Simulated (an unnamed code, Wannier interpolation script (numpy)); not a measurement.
# TaRu: Hall response at cheaper and tighter settings, part 2 of 2

Cheaper and tighter settings are run for TaRu. Which results move, and what do they cost?

unnamed code; PBE, plane waves, spinors with spin–orbit coupling; Wannier interpolation.

So far. Step 8 (SCF on spinors, the unnamed code): The run, held to time reversal, converged; its Fermi energy lies at 21.49 eV on this program's zero. Step 8 (SCF on spinors, the unnamed code): Against the run before, the free energy moves by 11 meV an atom.

### 9. The Wannier set

Level of this step: PBE plane-wave DFT on spinors with spin-orbit coupling, PAW potentials; Wannier functions (unnamed code).

The Wannier step is made anew for this run.

Trial orbitals: Ta 6s, Ta 6p, Ta 5d, Ru 5s, Ru 5p and Ru 4d (36 spinor functions). The windows are counted from the Fermi energy of the run before: outer to 39.5 eV above it, frozen to 4.0 eV.

Input file input.yaml:

```yaml
crystal:
  lattice:
    - [3.053, 0.0, 0.0]
    - [0.0, 3.053, 0.0]
    - [0.0, 0.0, 3.389]
  atoms:
    - { symbol: Ta, position: [0.5, 0.5, 0.5] }
    - { symbol: Ru, position: [0.0, 0.0, 0.0] }
kpoints:
  mp_grid: { grid: [9, 9, 8] }
scf:
  occupations: { method: fermi_dirac, width: 0.05 }
  n_extra_bands: 25
  max_iter: 120
hamiltonian:
  xc: pbe
magnetization:
  noncollinear: true
  spin_orbit: true
checkpoint:
  read: ck
output:
  wannier:
    kmesh: [6, 6, 5]
    projections:
      - { species: Ta, l: s, shell: 6 }
      - { species: Ta, l: p, shell: 6 }
      - { species: Ta, l: d, shell: 5 }
      - { species: Ru, l: s, shell: 5 }
      - { species: Ru, l: p, shell: 5 }
      - { species: Ru, l: d, shell: 4 }
    seedname: w
    disentanglement:
      window: [12.65, 61.01]
      frozen_window: [12.65, 25.49]
      conv_tol: 1.0e-07
      mix: 1.0
    minimise: true
    conv_tol: 1.0e-05
    max_iter: 1500
    write_tb: true
```

On the command line:

```bash
dft run input.yaml --threads 2 --pin off --max-ram 5120MiB --backend cpu --events-out ev --progress --plain --runs-dir out
```

Numbers of over 12 decimals in the logs are rounded to 6 here.

Output:

```text
[...]
Crystal: 2 atoms, lattice volume = 31.588 Å³
Basis set: ecut = 420 eV, 643 PW (Γ)
Bands: 54, of which v1, the nominal top of the filled ones, is band 29 counted from 1 (28 counted from 0)
Symmetry: 16 space group operations + 16 with time reversal
[...]
k-points: 75 of 648
Projection manifold: j_resolved (fully-relativistic pseudo-atomic orbitals)
[...]
k-point 1: bands = [... 25 lower, 19.1894, 20.0162, 20.0162, 21.5768, 21.5768, 23.2030, 23.2030, 24.9119, ... 21 higher]
  k-point 2: bands = [... 25 lower, 19.3422, 20.2079, 20.2079, 20.7133, 20.7133, 22.8742, 22.8742, 23.5478, ... 21 higher]
  k-point 74: bands = [... 25 lower, 18.8100, 18.8471, 18.8471, 21.0715, 21.0715, 21.8378, 21.8378, 25.1968, ... 21 higher]
[...]
[key lines of the parts left out:]
SCF converged after 3 iterations
Magnetization: |M| = 0.0000 μB,  M = (+0.0000, +0.0000, +0.0000) μB
Free energy (F): -15835.714842 eV
Fermi energy:    21.491560 eV
```

Elapsed: 95 s, on 2 threads of Arm Neoverse V1, shared host; peak memory 1.2 GiB; 3 min of CPU time.

This step gave:

```yaml
gauge_invariant_spread: 33.98 Å²
total_spread: 41.03 Å²
line_searches_of_the_spread: 35
subspace_iterations: 143
mean_miss_of_frozen_states_between_mesh_points: 0.001907 eV
```

The run warns that some states missed the solver's threshold; the test on the path below shows whether that reached the model.

### 10. Berry-phase sums

The script again builds its own model from the overlaps and sums it.

Input file berry.in:

```
seed = w
model = projections
fermi_energy = 21.49160
temperature = 100
threads = 2
electrons = 13
meshes = 18 18 15  36 36 30  54 54 45
reduce_mesh = true
outer_window = 12.65 60.03
frozen_window = 12.65 25.49
subspace_iterations = 15
spread_steps = 150
start = atomic
l_leaves_out = 2 5  # p shells of the metals
broadening = 0.1
bands_file = bands.tsv
path = 0 0 0  0 0.5 0  0.5 0.5 0  0 0 0  0 0 0.5  0 0.5 0.5
check_window = 1.5
```

On the command line:

```bash
python berry.py berry.in
```

Output:

```text
Wannier interpolation of Berry-phase quantities

 bands 88, functions 36, k-points 180 (6 6 5), neighbours 6
 states in the outer window: 62 to 70; frozen: 16 to 24
 subspace: Omega_I = 34.4596 A^2 after 15 iterations; least singular value of the projections 4.28e-02; spread descent 150 steps; share on the trial orbitals 0.9887
 total spread 41.9992 A^2
   n      centre (A)                     spread (A^2)
   1    1.5457    2.3655    1.6944     1.3835
   2    1.5075    0.6872    1.6944     1.3828
   3    1.5260    1.5267    0.8057     1.2896
   4    1.5269    1.5263    0.8058     1.2893
   5    0.6866    1.5459    1.6943     1.3831
   6    2.3666    1.5086    1.6943     1.3833
[...]
sums are averaged over 32 operations of the point group (16 with time reversal)
 Fermi level of the model for 13 electrons at 100 K: 21.4743 eV (-17 meV from the typed one)

 bands on the path within 1.5 eV of the Fermi level: miss against the run's own, r.m.s. 9.4 meV, largest 43 meV (798 levels)
 model ready after 55 s

 anomalous Hall conductivity at the Fermi level (S/cm)
   mesh            T = 0: yz          zx          xy    |  T: yz          zx          xy       seconds   points summed
   18   18   15          0.0         0.0         0.0  |         0.0         0.0         0.0      10.2      4860
   36   36   30          0.0         0.0         0.0  |         0.0         0.0         0.0      11.2      7200
   54   54   45          0.0         0.0         0.0  |         0.0         0.0         0.0      21.3     13500
 mesh 18 18 15: spin Hall z:xy x:yz y:zx      44.5     193.2      57.7; orbital    3309.4    2411.9    2949.9; Nernst   0.000   0.000   0.000
 mesh 36 36 30: spin Hall z:xy x:yz y:zx      53.2     158.4      31.1; orbital    3442.9    2316.2    2819.8; Nernst   0.000   0.000   0.000
 mesh 54 54 45: spin Hall z:xy x:yz y:zx      59.8     162.2      27.2; orbital    3448.2    2319.3    2807.9; Nernst   0.000   0.000   0.000
 largest part removed by the averaging on the shifted mesh 18 18 15 (noise of model and mesh): ahc 4, shc 26, ohc 110

 at the Fermi level, T = 100 K: states below 13.003, density of states 2.057 /eV a cell
[...]
plasma energies xx yy zz (eV):    6.618    6.618    7.076
[...]
spin Hall conductivity ((hbar/e) S/cm); rows current, columns field
   x         0.0        0.0        0.0
             0.0        0.0      162.2
             0.0      -27.2        0.0
   y         0.0        0.0     -162.2
             0.0        0.0        0.0
            27.2        0.0        0.0
   z         0.0       59.8        0.0
           -59.8        0.0        0.0
             0.0        0.0        0.0
 orbital (atom-centred) Hall conductivity ((hbar/e) S/cm); rows current, columns field
   x         0.0        0.0        0.0
             0.0        0.0     2319.3
             0.0    -2807.9        0.0
   y         0.0        0.0    -2319.3
             0.0        0.0        0.0
          2807.9        0.0        0.0
   z         0.0     3448.2        0.0
         -3448.2        0.0        0.0
             0.0        0.0        0.0
[...]
done after 98 s
```

Run time: 98 s. Hardware: 2 threads; peak memory 0.82 GiB.

The model follows the run's bands within 1.5 eV of the Fermi energy to 9.4 meV r.m.s. and 43 meV at worst, inside the 50 and 400 meV that were set as limits.

On the meshes from coarse to fine the spin Hall component z:xy at 100 K reads 44, 53 and 60 (hbar/e) S/cm. The last step changes it by about 11 %, so the sum is not converged.

### 11. Trends

| run | spin Hall conductivity ((hbar/e) S/cm) | miss along the path near the Fermi energy, r.m.s. (eV) | core-minutes |
| --- | --- | --- | --- |
| 420 eV, SCF 7×7×6, Wannier 5×5×4 | 29 | 0.0211 | 4.2 |
| 420 eV, SCF 9×9×8, Wannier 6×6×5 | 60 | 0.00935 | 7.1 |

The runs together, line x:yz. Table of spin Hall conductivity, x:yz by shift of the Fermi energy, zero at the neutral filling; values in (hbar/e) S/cm:

| shift of the Fermi energy (eV) | 420 eV, SCF 7×7×6, Wannier 5×5×4 | 420 eV, SCF 9×9×8, Wannier 6×6×5 |
| --- | --- | --- |
| -1.50 | 44.2 | 45.6 |
| -1.35 | 62.9 | 64.9 |
| -1.20 | 140 | 148 |
| -1.05 | 128 | 120 |
| -0.95 | 123 | 107 |
| -0.80 | 260 | 205 |
| -0.65 | 460 | 375 |
| -0.50 | 333 | 310 |
| -0.35 | 232 | 219 |
| -0.20 | 153 | 142 |
| -0.05 | 169 | 146 |
| 0.00 | 196 | 162 |
| 0.05 | 229 | 198 |
| 0.20 | 189 | 170 |
| 0.35 | -99.7 | -160 |
| 0.50 | -227 | -310 |
| 0.65 | -351 | -416 |
| 0.80 | -399 | -446 |
| 0.95 | -421 | -460 |
| 1.05 | -646 | -672 |
| 1.20 | -828 | -850 |
| 1.35 | -584 | -602 |
| 1.50 | -481 | -549 |

### 12. What came out

```yaml
spin_hall_conductivity_z_xy_420_ev_scf_7x7x6_wannier_5x5x4: 29 (hbar/e) S/cm, in doubt
spin_hall_conductivity_z_xy_420_ev_scf_9x9x8_wannier_6x6x5: 60 (hbar/e) S/cm
```

In words: Runs whose values don't stand are left out. From the first to the last of the runs compared the spin Hall conductivity goes from 29 to 60 (hbar/e) S/cm, at 1.7 times the cost; the last two still differ by 31, so even the tightest is not shown to be converged. In doubt for 420 eV, SCF 7×7×6, Wannier 5×5×4: the spin Hall value (not converged in the mesh; on the coarsest mesh the averaging over the point group removed a part that isn't small against it). Only the intrinsic part is computed; wherever there are carriers, scattering adds side-jump and skew parts of either sign.

[Logs and program files are shortened in this print: banners, set-up blocks, solver, clock and traceback lines can be left out without a mark of their own.]

[Logs are printed without paths, hosts, clocks, repeated set-up lines and the standing remarks that a program may print on its own settings, such as how far it seeks lower states.]

[Hosts, paths, dates, database ids (printed as entryN), source tags and the programs' standing remarks are cut or masked in the printed files.]

[Where a cell is said to come from a database of computed structures, the database is the Materials Project.]

[Lattice constants of own cells that a recipe calls measured were typed without a cited source.]
